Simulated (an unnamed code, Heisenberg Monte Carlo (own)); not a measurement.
# RbMnF3: the spin model worked by hand

The couplings of RbMnF3 come from one DFT run. What ordering temperature do they give in mean field, and can the program's values be reproduced by hand?

Calculated with the unnamed code; LDA with U = 4 eV on Mn d; plane-wave spin-polarised DFT, collinear, default PAW files, exchange couplings from one run's states.

The experiments to compare with:

For RbMnF3, cubic perovskite (literature value for the cubic antiferromagnet), “Incipient geometric lattice instability of cubic fluoroperovskites” (2021, arxiv:2110.13026) quotes earlier work: ordering temperature (Neel temperature) 83.5 K.

In doubt: couplings from runs with rigid moments are approximate, which bears on exchange couplings and what follows from them.

## 1. The starting structure

It takes space group Pm-3m (No. 221, cubic). The conventional cell has a = 4.232 Å, b = 4.232 Å, c = 4.232 Å, α = 90.00°, β = 90.00°, γ = 90.00°. Rb has 12 F at 2.99 Å nearest. Nearest to Mn lie 6 F at 2.12 Å. F has 2 Mn at 2.12 Å and 4 Rb at 2.99 Å nearest. Farther neighbours and most contacts between anions are not listed.

## 2. The couplings

Input file input.yaml:

```yaml
crystal:
  lattice:
    - [8.46494428, 0.0, 0.0]
    - [4.23247214, 4.23247214, 0.0]
    - [4.23247214, 0.0, 4.23247214]
  atoms:
    - { symbol: Rb, position: [0.0, 0.0, 0.0] }
    - { symbol: Rb, position: [0.5, 0.0, 0.0] }
    - { symbol: Mn, position: [0.75, 0.5, 0.5], spin: 4.2 }
    - { symbol: Mn, position: [0.25, 0.5, 0.5], spin: -4.2 }
    - { symbol: F, position: [0.0, 0.0, 0.5] }
    - { symbol: F, position: [0.5, 0.0, 0.5] }
    - { symbol: F, position: [0.0, 0.5, 0.0] }
    - { symbol: F, position: [0.5, 0.5, 0.0] }
    - { symbol: F, position: [0.5, 0.5, 0.5] }
    - { symbol: F, position: [0.0, 0.5, 0.5] }
magnetization:
  spin_polarized: true
kpoints:
  mp_grid: { grid: [3, 6, 6] }
  band_path:
    path:
      - [0.0, 0.0, 0.0]
      - [0.0, 0.5, 0.0]
      - [0.25, 0.625, 0.25]
      - [0.75, 0.75, 0.375]
      - [0.0, 0.0, 0.0]
      - [0.5, 0.5, 0.5]
      - [0.5, 0.75, 0.25]
    npoints: 11
hamiltonian:
  xc: lda
  hubbard:
    sites: [{ species: Mn, l: d, u_eff: 4.0, starting_ns: occupation_matrices }]
    projectors: ortho-atomic
scf:
  occupations: { method: fermi_dirac, width: 0.1 }
  lower_state_search: "off"
output:
  write_bands: true
  eigenstates:
    nscf_kmesh: { grid: [4, 8, 8] }
    top_band: c67
    exchange_couplings: { magnetic: [{ species: Mn }] }
checkpoint:
  read: ground.run
```

Started as:

```
> dft run input.yaml --threads 4 --pin off --max-ram 8192MiB --backend cpu --events-out ev --progress --plain --runs-dir out
```

Numbers of over 12 decimals in the logs are rounded to 6 here.

Output:

```text
[...]
k-point 1 ↑: bands = [... 41 lower, 3.5107, 3.5107, 4.8169, 4.8278, 9.4054, 10.6922, 10.6922, 10.7028, ... 11 higher]
  k-point 2 ↑: bands = [... 41 lower, 3.6500, 3.6500, 4.6457, 4.8185, 10.3887, 10.7205, 10.7292, 10.7292, ... 11 higher]
  k-point 9 ↓: bands = [... 41 lower, 3.5792, 3.6106, 4.7957, 4.8827, 10.7006, 10.7178, 10.7179, 10.9079, ... 11 higher]
Occupation matrices written to <dir>
[key lines of the parts left out:]
SCF converged after 10 iterations
Magnetization: 0.0000 μB (45.0000 up, 45.0000 down)
Free energy (F): -18793.176967 eV
Fermi energy:    7.146966 eV
```

It took 3.2 min on 4 threads of Arm Neoverse V1, shared host; peak memory 1.8 GiB.

This run about the antiferromagnetic state, at constrained moments, gave the couplings below. The convention is E = −Σ J_ij e_i·e_j over ordered pairs of unit vectors, so every pair counts twice and J > 0 favours parallel moments. The Mn atoms that carry the moments see the same couplings, so one of them stands for all; s is +1 for neighbours whose moment is parallel in this state and −1 for opposed ones.

```csv
distance (Å),neighbours z,s,J (meV)
4.23,6,-1,-2.46
5.99,12,+1,-0.0359
```

Shells beyond 5.99 Å are left out: from this cut on the running sum stays, over the next shells, within 2.5 % of the sum out to 10.4 Å, so closeness to the program's value is partly built in; the exercise shows the formula.

## 3. Mean-field temperature

Replace the neighbours of one spin by their thermal mean, ⟨e_j⟩ = s_j m ẑ. Since each pair enters the energy twice, the spin feels E = −h e_z with h = 2 J₀ m and J₀ = Σ z s J. A classical unit vector in this field has m = L(h/k_BT), and the Langevin function starts as L(x) ≈ x/3. A solution with m ≠ 0 first appears where 2 J₀/(3 k_BT) = 1.

| distance (Å) | z × s × J | term (meV) | running J₀ (meV) | 2 J₀/3k_B (K) |
| --- | --- | --- | --- | --- |
| 4.23 | 6 × (-1) × (-2.46) | 14.8 | 14.8 | 114 |
| 5.99 | 12 × (+1) × (-0.0359) | -0.431 | 14.3 | 111 |

With k_B = 0.08617 meV/K: T = 2 × 14.33 / (3 × 0.08617) = 111 K. The program, summing all shells, gives 111 K.

## 4. Energies of other orders

The energy of a collinear order is −Σ z s J a spin, with the signs s of that order. Summed by program over every pair out to 10.4 Å, against the free energies of self-consistent runs at a smearing of 0.1 eV (meV a magnetic atom, above «antiferro q=(1/2,1/2,1/2) +−»; q in fractions of the reciprocal vectors of the smallest cell):

| typed order | from the couplings | self-consistent | largest moment (μB) |
| --- | --- | --- | --- |
| antiferro q=(0,1/2,1/2) +− | 9.30 | 9.21 | 4.20 |
| antiferro q=(0,0,1/2) +− | 19.1 | 19.3 | 4.21 |
| ferro + | 29.6 | 30.5 | 4.22 |

## 5. Outcome

| Property | Result |
| --- | --- |
| J₀ from the table | 14.3 meV |
| mean-field temperature by hand | 111 K |
| mean-field temperature of the program | 111 K |

What this shows: The table gives J₀ = 14.3 meV and a mean-field temperature of 111 K, 0.45 % from the program's value. Summed by distance, the neighbours at 4.23 Å support the order most, with 14.8 meV. The couplings miss the energies of the other orders by up to 3 %; leaving out the last 1 Å of pairs moves the sums by under 0.01 meV. Fluctuations lower the estimate: 72.6 K by Tyablikov, 75.7 K by Monte Carlo (own code), smoothed heat-capacity peak and 82.6 K by its susceptibility peak, against 111 K in mean field.

To bear in mind: The temperatures are classical; the common factor (S+1)/S = 1.4 would raise each of them, so which level comes nearest to experiment can rest on a cancellation. On simple test lattices, Monte Carlo cells of this size put the heat-capacity peak about 5 % under the transition. In sibling runs with other settings (the kind of rotation and the functional; 5 of 5 at rigid moments) the mean-field temperature, where this order stays the lowest by its couplings, runs from 121 to 143 K. This exercise is set only for crystals whose listed pairs give the program's mean-field value within 4 %, so that agreement is no test of the method. Temperatures are for classical spins of fixed length. The cell is a computed entry of a database, at its computed volume; whether it is the phase that this substance takes at low temperature was not checked, so the results belong to this structure alone. The program's own search for lower states was off in the run that this rests on.

Comparison with the measured values:

```
                quantity  measured  mean field, by hand     Tyablikov  Monte Carlo (own code), smoothed heat-capacity peak  its susceptibility peak
ordering temperature (K)      83.5        111 (+32.8 %)  73 (-13.1 %)                                          76 (-9.3 %)              83 (-1.0 %)
```

Measured values from arxiv:2110.13026 (2021).

How well it matches: For the ordering temperature, of the levels listed nearest comes its susceptibility peak (-1.0 %) and farthest mean field, by hand (+32.8 %). No cell relaxation is part of this session.

[Logs and program files are shortened in this print: banners, set-up blocks, solver, clock and traceback lines can be left out without a mark of their own.]

[Logs are printed without paths, hosts, clocks, repeated set-up lines and the standing remarks that a program may print on its own settings, such as how far it seeks lower states.]

[Hosts, paths, dates, database ids (printed as entryN), source tags and the programs' standing remarks are cut or masked in the printed files.]

[Where a cell is said to come from a database of computed structures, the database is the Materials Project.]
